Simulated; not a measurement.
# Pt3PbC, mode at Γ of 122.0i cm⁻¹, pattern of space group no. 38: energy from the parent against largest atomic shift, fitted and tested on a withheld row

System: Pt3PbC, mode at Γ of 122.0i cm⁻¹, pattern of space group no. 38, 3 Pt, 1 Pb and 1 C in the cell. Cell as run: a = 4.281, b = 4.281, c = 4.281 Å, angles 90.0, 90.0, 90.0°, 5 atoms. From the study “Pt3PbC (Pm-3m): following an unstable mode”.

Method: DFT PBEsol, scalar-relativistic, plane waves, PAW; PAW set soft_1. Settings shared by all rows: cutoff 420 eV, 8×8×8 k-mesh, Methfessel-Paxton occupations, smearing width 0.2 eV. Each path keeps the symmetry of its pattern, so a lower phase may lie along a pattern not tried. Spin-orbit coupling is left out, which can matter for the heavy elements here. A phonon run warned that its eigensolver left some bands unconverged in a pass.

The table, with one value held back:

```
largest atomic shift (Å)  energy from the parent (meV/atom)
                       0                               0.00
                    0.04                              -0.29
                    0.08                              -1.11
                    0.14                              -3.06
                    0.22                                  ?
                    0.32                              -3.41
                    0.45                              14.70
```

Q: What energy from the parent should the row at largest atomic shift = 0.22 Å hold? Fit a suitable law to the other rows.

**Law.** Measured from the parent, where it is zero, the energy is expanded in even powers of the amplitude, as for a mode whose two signs are alike. In symbols, E = c2 u² + c4 u⁴ + c6 u⁶, with energy from the parent in meV/atom.

**Fit.** Least squares on 5 rows gives c2 = -188.998, c4 = 1754.3 and c6 = -2283.9.

| largest atomic shift (Å) | computed | fit | computed − fit |
| --- | --- | --- | --- |
| 0.04 | -0.29 | -0.298 | 0.008 |
| 0.08 | -1.11 | -1.138 | 0.028 |
| 0.14 | -3.06 | -3.048 | -0.012 |
| 0.32 | -3.41 | -3.411 | 0.001 |
| 0.45 | 14.70 | 14.700 | 0.000 |

The quadratic term is negative, so the parent is unstable along this mode; the fit's minimum lies at u = 0.247 Å, 5.52 meV/atom down.

**Prediction.** At largest atomic shift = 0.22 Å the law predicts -5.297 meV/atom. The computed value is -5.41 meV/atom, 0.113 below the prediction (2.1 % of it). The row lies between fitted rows, so this is an interpolation. The miss is 7.9 times the rms residual of the fit, 0.014.

Wall times in the study that this comes from, which may hold more runs than are used here (PBEsol, Pt3PbC, 5 atoms, cutoff 420 eV), all on 4 threads of Arm Neoverse V2, shared host:

| run | k-mesh | q-mesh | runs | wall time |
| --- | --- | --- | --- | --- |
| SCF | 4×4×4 | – | 1 | 0.71 s |
| cell relaxation | 8×8×8 | – | 4 | 5.6 s to 1.8 min each |
| DFPT phonons | 8×8×8 | – | 1 | 49 s |
| DFPT phonons | 8×8×8 | 4×4×4 | 3 | 20 to 21 min each |
| SCF | 8×8×8 | – | 23 | 1.6 to 9.7 s each |
| cell relaxation | 10×10×8 | – | 1 | 59 s |
| DFPT phonons | 10×10×8 | – | 1 | 2.8 min |
| cell relaxation | 9×9×9 | – | 1 | 41 s |
| DFPT phonons | 9×9×9 | – | 1 | 2.3 min |

[Logs are printed without paths, hosts, clocks, repeated set-up lines and the standing remarks that a program may print on its own settings, such as how far it seeks lower states.]

[Hosts, paths, dates, database ids (printed as entryN), source tags and the programs' standing remarks are cut or masked in the printed files.]
